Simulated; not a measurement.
# Polarisability and absorbance of two-dimensional PtI2 (model structure), part 2 of 2

Aim: how much light one layer of PtI2 (model structure) absorbs, and at which energies. The cell was made here by substitution or stacking, whether or not such a phase is known.

DFT, PBE, plane-wave PAW, default files, scalar-relativistic, independent-particle optical response without local fields.

So far: The starting structure; Relaxation.

**3. Ground state and bands**

First the ground state: is it a metal or has it a gap?

This step: DFT, PBE, plane-wave PAW, default files, scalar-relativistic, ground state.

The cell differs from the one that the last finished run ended in (c 30.520 → 18.090 Å).

Contents of input.yaml:

```yaml
crystal:
  lattice:
    - [4.0620472057, -2.9e-09, 0.0]
    - [2.0310236054, 3.5178360701, 0.0]
    - [0.0, 0.0, 18.09]
  atoms:
    - { symbol: Pt, position: [0.0, 0.0, 0.5] }
    - { symbol: I, position: [0.3333333333, 0.3333333333, 0.5853942392] }
    - { symbol: I, position: [0.6666666667, 0.6666666667, 0.4146057608] }
kpoints:
  mp_grid: { grid: [8, 8, 1] }
  band_path:
    path:
      - [0.0, 0.0, 0.0]
      - [0.0, -0.5, 0.0]
      - [0.33333333, -0.33333333, 0.0]
      - [0.0, 0.0, 0.0]
    npoints: 20
scf:
  occupations: { method: fermi_dirac, width: 0.05 }
  n_extra_bands: 7
hamiltonian:
  xc: pbe
  pseudopotentials: { kind: paw }
output:
  forces: true
  stress: true
  populations: true
  write_bands: true
  write_density: true
  write_potential: true
  elf: true
  volumetric_format: npy
```

On the command line:

```
$ dft run input.yaml --threads 4 --pin off --max-ram 8192MiB --backend cpu --events-out ev --progress --plain --runs-dir out
```

Numbers of over 12 decimals in the logs are rounded to 6 here.

The program printed:

```text
[...]
Crystal: 3 atoms, lattice volume = 258.499 Å³
Basis set: ecut = 420 eV, 5017 PW (Γ), exchange–correlation on 60×60×250 points (8 copies of the dense FFT grid, shifted against one another)
Bands: 33, of which v1, the nominal top of the filled ones, is band 26 counted from 1 (25 counted from 0)
Symmetry: 12 space group operations
[...]
k-points: 10 of 64
[...]
SCF iter   1: F=—  HF=-27548.477914 eV  |F-HF|=—  |Δ(HF+E_count)|=         —  Δρ=2.92e-3  dr2=2.87e-2  ethr=1.77e-3  ⟨swp⟩=10.2  Hψ=1792  notcnv=0  defer=3
[...]
SCF iter   9: F=-27548.474155 eV  HF=-27548.474155 eV  |F-HF|=2.64e-8  |Δ(HF+E_count)|=   3.49e-7  Δρ=2.24e-6  dr2=1.41e-8  ethr=1.92e-10  ⟨swp⟩=16.6  Hψ=2667  notcnv=0
SCF 1 converged in 9 iterations: F = -27548.474155 eV  dr2 = 1.41e-8
[...]
NSCF: frozen V_eff on 61 k-points
WARN: The input density's exchange-correlation potential varies sharply where the density is thin. Do not read a vacuum level from v_tot or v_xc, or from such a field of the output density. On a cell that repeats whose density bears no net charge and no dipole along the vacuum's axis use v_es (v_loc + v_h of the components); under efield.dipole_correction with no amplitude use v_es + v_field, which holds any external [...]
SCF converged after 9 iterations
Free energy (F): -27548.474155 eV
[...]
Internal energy: -27548.422332 eV  (E = F + TS)
E sigma→0 (E₀):  -27548.448244 eV
Entropy (-TS):   -0.051823 eV (-17.274 meV/atom)
Fermi energy:    0.655596 eV
[...]
--- Forces (eV/Å), atoms counted from 1 ---
  atom   1  Pt     0.00000000    -0.00000000     0.00000000
  atom   2  I      0.00000000    -0.00000000     0.00735379
  atom   3  I     -0.00000000     0.00000000    -0.00735379
  max |Σ_I F_I| component: 1.73e-18 eV/Å
--- Stress (GPa, compression-positive) ---
        0.022304       0.000000       0.000000
        0.000000       0.022304       0.000000
        0.000000       0.000000       0.013964
  P = ⅓ Tr σ = 0.0195 GPa (0.195 kbar)
--- Band table (eV; the first three rows and the last of 10) ---
  k-point 0: bands = [... 22 lower, -1.6605, -1.2380, -1.2380, 1.1608, 1.1608, 3.1797, 4.2904, 4.7539, ... 3 higher]
  k-point 1: bands = [... 22 lower, -1.7033, -1.1170, -1.0235, 0.6011, 1.0235, 3.6533, 4.8412, 4.9143, ... 3 higher]
  k-point 2: bands = [... 22 lower, -1.8127, -1.1637, -1.0636, 0.2588, 0.8879, 3.6225, 4.8321, 5.3772, ... 3 higher]
  k-point 9: bands = [... 22 lower, -1.9299, -1.4374, -1.2918, 0.3642, 0.6280, 3.4627, 6.1335, 6.1360, ... 3 higher]
--- Löwdin populations: 3 sites ---
  site symbol       q [e]
     0     Pt     17.7888
     1      I     16.9923
     2      I     16.9923
  spilling = 0.004359 (of n_electrons = 52.000000)
```

Run time: 3.2 s. Hardware: 4 threads of Intel Xeon Platinum 8488C (Sapphire Rapids), shared host; peak memory 0.74 GiB.

Numbers from this step:

```
free energy         : -27548.4742 eV
Fermi energy        : 0.6556 eV
electrons           : 52
symmetry operations : 12
gap on the path     : 0 eV
```

There are states at the Fermi level within the smearing, so the occupations stay smeared and the carriers get a Drude term. The cell is left with forces up to 0.01 eV/Å after its relaxation.

The electronic bands at the labelled points (eV, zero at the Fermi level; # counts the bands kept):

```tsv
point	#7	#8	#9	#10	#11	#12	#13	#14
Γ	-2.32	-1.89	-1.89	0.51	0.51	2.52	3.63	4.10
halfway	-2.47	-1.82	-1.72	-0.40	0.23	2.97	4.18	4.72
M	-2.83	-2.45	-2.34	0.25	0.32	2.04	4.15	5.32
halfway	-2.55	-2.24	-2.06	-0.15	0.13	2.55	5.04	5.68
K	-2.61	-1.98	-1.98	-0.20	-0.20	2.86	5.59	5.59
halfway	-2.62	-1.84	-1.73	-0.26	-0.11	3.22	4.63	4.63
Γ	-2.32	-1.89	-1.89	0.51	0.51	2.52	3.63	4.10
```

ELF in the ca plane at fractional y = 0.000, with atoms of Pt within 0.2 Å of it. It is the smooth field of the valence electrons, not physical close to the nuclei.

Ten even steps from '0' (0.00) to '9' (0.73), each cell a mean:
```
00000000000000000124689853100000000000000000
00000000000000012233466533321000000000000000
00000000000000246765333346765310000000000000
00000000000001479988521378998631000000000000
00000000000002589998521378999631000000000000
00000000000001368987422368897520000000000000
00000000000000124554344334543100000000000000
00000000000000001123578643210000000000000000
00000000000000000124799863100000000000000000
```
Atoms in or near the plane, at fractional coordinates: Pt at (0.50, 0.00).

Valence density in the ca plane at fractional y = 0.000, with atoms of Pt within 0.2 Å of it. It is the smooth field of the valence electrons, not physical close to the nuclei.

Values in units of 1e0 e/Å³, 5 rows by 16 columns, each cell a mean:
```
0.0 0.0 0.0 0.0 0.0 0.0 0.1 2.7 3.8 0.1 0.0 0.0 0.0 0.0 0.0 0.0
0.0 0.0 0.0 0.0 0.0 0.0 0.2 0.3 0.3 0.2 0.1 0.0 0.0 0.0 0.0 0.0
0.0 0.0 0.0 0.0 0.0 0.1 0.3 0.2 0.2 0.3 0.1 0.0 0.0 0.0 0.0 0.0
0.0 0.0 0.0 0.0 0.0 0.0 0.2 0.4 0.6 0.2 0.0 0.0 0.0 0.0 0.0 0.0
0.0 0.0 0.0 0.0 0.0 0.0 0.1 3.7 5.2 0.2 0.0 0.0 0.0 0.0 0.0 0.0
```
Atoms in or near the plane, at fractional coordinates: Pt at (0.50, 0.00).

**4. Spectrum**

With the density converged, the vertical transitions are summed over the zone.

This step: DFT, PBE, plane-wave PAW, default files, scalar-relativistic, independent-particle optical response without local fields.

input.yaml, the sections that differ from step 3:

```yaml
kpoints:
  mp_grid: { grid: [10, 10, 1] }
scf:
  occupations: { method: fermi_dirac, width: 0.05 }
output:
  optics:
    e_range: [0, 12]
    de: 0.05
    sigma: 0.1
    drude_damping: 0.1
    nscf_kmesh: { grid: [18, 18, 1] }
    bands: { spectra_wanted_up_to: 12 }
# crystal, hamiltonian: as in step 3
```

The program printed:

```text
[...]
Crystal: 3 atoms, lattice volume = 258.499 Å³
Basis set: ecut = 420 eV, 5017 PW (Γ)
Bands: 32, of which v1, the nominal top of the filled ones, is band 26 counted from 1 (25 counted from 0)
Symmetry: 12 space group operations
[...]
k-points: 14 of 100
[...]
SCF iter   1: F=—  HF=-27548.485397 eV  |F-HF|=—  |Δ(HF+E_count)|=         —  Δρ=2.77e-3  dr2=2.52e-2  ethr=1.77e-3  ⟨swp⟩=11.1  Hψ=2464  notcnv=0  defer=6
[...]
SCF iter  12: F=-27548.481902 eV  HF=-27548.481902 eV  |F-HF|=2.18e-11  |Δ(HF+E_count)|=  7.28e-12  Δρ=2.55e-8  dr2=3.09e-12  ethr=1.00e-12  ⟨swp⟩=10.3  Hψ=1494  notcnv=0
SCF 1 converged in 12 iterations: F = -27548.481902 eV  dr2 = 3.09e-12
[...]
WARN: output.optics: on 15 of the rows wanted, those up to 12.000 eV, the energy-loss function is not bounded in the bands left out, and is left empty along some axis. In full: what the bands over the 71 summed would add to eps1, eps2 and the energy-loss function is held between a lower and an upper bound (11 Lanczos steps). eps1, eps2 and their loss function (loss_summed_bands) are given on every row as the summed b [...]
SCF converged after 12 iterations
Free energy (F): -27548.481902 eV
[...]
Internal energy: -27548.434910 eV  (E = F + TS)
E sigma→0 (E₀):  -27548.458406 eV
Entropy (-TS):   -0.046991 eV (-15.664 meV/atom)
Fermi energy:    0.680892 eV
[...]
--- Band table (eV; the first three rows and the last of 14) ---
  k-point 0: bands = [... 22 lower, -1.6621, -1.2490, -1.2490, 1.1527, 1.1527, 3.1762, 4.2825, 4.7577, ... 2 higher]
  k-point 1: bands = [... 22 lower, -1.7528, -1.1554, -1.0620, 0.7520, 1.0571, 3.5065, 4.7646, 4.8547, ... 2 higher]
  k-point 2: bands = [... 22 lower, -1.6743, -1.1055, -1.0132, 0.2606, 0.9097, 3.8647, 4.6773, 5.1704, ... 2 higher]
  k-point 13: bands = [... 22 lower, -1.9262, -1.4418, -1.2510, 0.3280, 0.6027, 3.5078, 5.9454, 6.4258, ... 2 higher]
```

The job ended after 38 s (4 threads; peak memory 1.8 GiB; 2.4 min of CPU time).

This step gave:

```
strongest absorbance peak                           : 4.854 eV
peak absorbance                                     : 18.85 %
bands summed                                        : 71
spectra valid up to                                 : 17.22 eV
program's estimate of the k-sum error in Im epsilon : 0.1 %
electrons in the f-sum                              : 25.30
```

The absorbance of the free sheet, E ∥ x or y has structure finer than the step of the table below, so its rows give means over 0.5 eV, whole bins alone (the curve runs from 0.3 to 12 eV). Peaks (eV: height): 2.60: 7.22, 3.50: 7.64, 4.85: 18.9, 7.00: 11.3, 9.05: 14.3, 10.20: 14.7, 10.85: 14.3.

Absorbance of the free sheet, E ∥ x or y against photon energy; means over each step:

```tsv
photon energy (eV)	absorbance of the free sheet, E ∥ x or y (%)
1.0	0.538
1.5	0.567
2.0	5.27
2.5	6.05
3.0	3.80
3.5	5.08
4.0	1.13
4.5	14.7
5.0	15.7
5.5	7.57
6.0	6.16
6.5	8.93
7.0	10.4
7.5	7.84
8.0	7.77
8.5	7.88
9.0	12.2
9.5	10.9
10.0	13.6
10.5	10.7
11.0	11.0
11.5	8.42
```

The Im polarisability per area, E ∥ x or y has structure finer than the step of the table below, so its rows give means over 0.25 eV, whole bins alone (the curve runs from 0.3 to 12 eV). Peaks (eV: height): 2.000: 5.88, 2.550: 4.74, 3.500: 3.72, 4.700: 7.76, 7.000: 2.88, 9.050: 2.91.

Table of Im polarisability per area, E ∥ x or y by photon energy; means over each step:

```tsv
photon energy (eV)	Im polarisability per area, E ∥ x or y (Å)
0.50	35.6
0.75	2.61
1.00	0.822
1.25	0.420
1.50	0.370
1.75	2.07
2.00	5.21
2.25	3.89
2.50	4.39
2.75	3.12
3.00	1.96
3.25	2.16
3.50	3.14
3.75	0.692
4.00	0.288
4.25	2.05
4.50	6.86
4.75	7.67
5.00	6.19
5.25	3.66
5.50	2.18
5.75	1.81
6.00	1.68
6.25	1.89
6.50	2.57
6.75	2.41
7.00	2.73
7.25	2.36
7.50	1.66
7.75	1.64
8.00	1.73
8.25	1.49
8.50	1.56
8.75	1.86
9.00	2.65
9.25	2.29
9.50	1.98
9.75	2.18
10.00	2.52
10.25	2.32
10.50	1.62
10.75	2.15
11.00	1.73
11.25	1.30
11.50	1.32
11.75	1.21
```

Table of Re polarisability per area, E ∥ x or y by photon energy:

photon energy (eV), Re polarisability per area, E ∥ x or y (Å) and a bar from the least value:
```
      0.5      -66.4 
      1.0       -9.5 ########################
      1.5       -0.4 ############################
      2.0        1.9 #############################
      2.5        0.9 #############################
      3.0        0.3 ############################
      3.5        0.6 ############################
      4.0        2.7 #############################
      4.5        4.4 ##############################
      5.0       -2.6 ###########################
      5.5       -1.7 ###########################
      6.0       -0.3 ############################
      6.5        0.0 ############################
      7.0       -0.3 ############################
      7.5       -0.7 ############################
      8.0       -0.3 ############################
      8.5        0.3 ############################
      9.0        0.3 ############################
      9.5       -0.4 ############################
     10.0       -0.6 ############################
     10.5       -1.0 ############################
     11.0       -1.7 ###########################
     11.5       -1.2 ############################
     12.0       -1.3 ############################
```

**5. What came out**

```yaml
gap_on_the_path: 0 eV
strongest_absorbance_peak: 4.85 eV
peak_absorbance: 18.9 %
```

**Reading.** At this level (PBE, independent particles) the PtI2 sheet is metallic or nearly so and absorbs 4.9 % of green light at normal incidence. In the base run the highest peak of the absorbance, the carriers’ rise at the lowest energies apart, is 18.9 % of normally incident light, at 4.85 eV (E ∥ x, up to 12 eV). The carriers' damping of 0.1 eV is typed, not computed; it shapes the response at the lowest energies. The run has no spin polarisation; magnetic order or correlation, untested here, could change the spectrum. Spin-orbit coupling is left out although heavy atoms are present. In the base run the cell is 18.1 Å high, and the in-plane polarisability is (ε − 1) times that height over 4π; a run in another cell uses its own height. The Fermi-Dirac width of 0.05 eV acts as an electron temperature of 580 K in the carriers' term.

[Logs are printed without paths, hosts, clocks, repeated set-up lines and the standing remarks that a program may print on its own settings, such as how far it seeks lower states.]

[Hosts, paths, dates, database ids (printed as entryN), source tags and the programs' standing remarks are cut or masked in the printed files.]
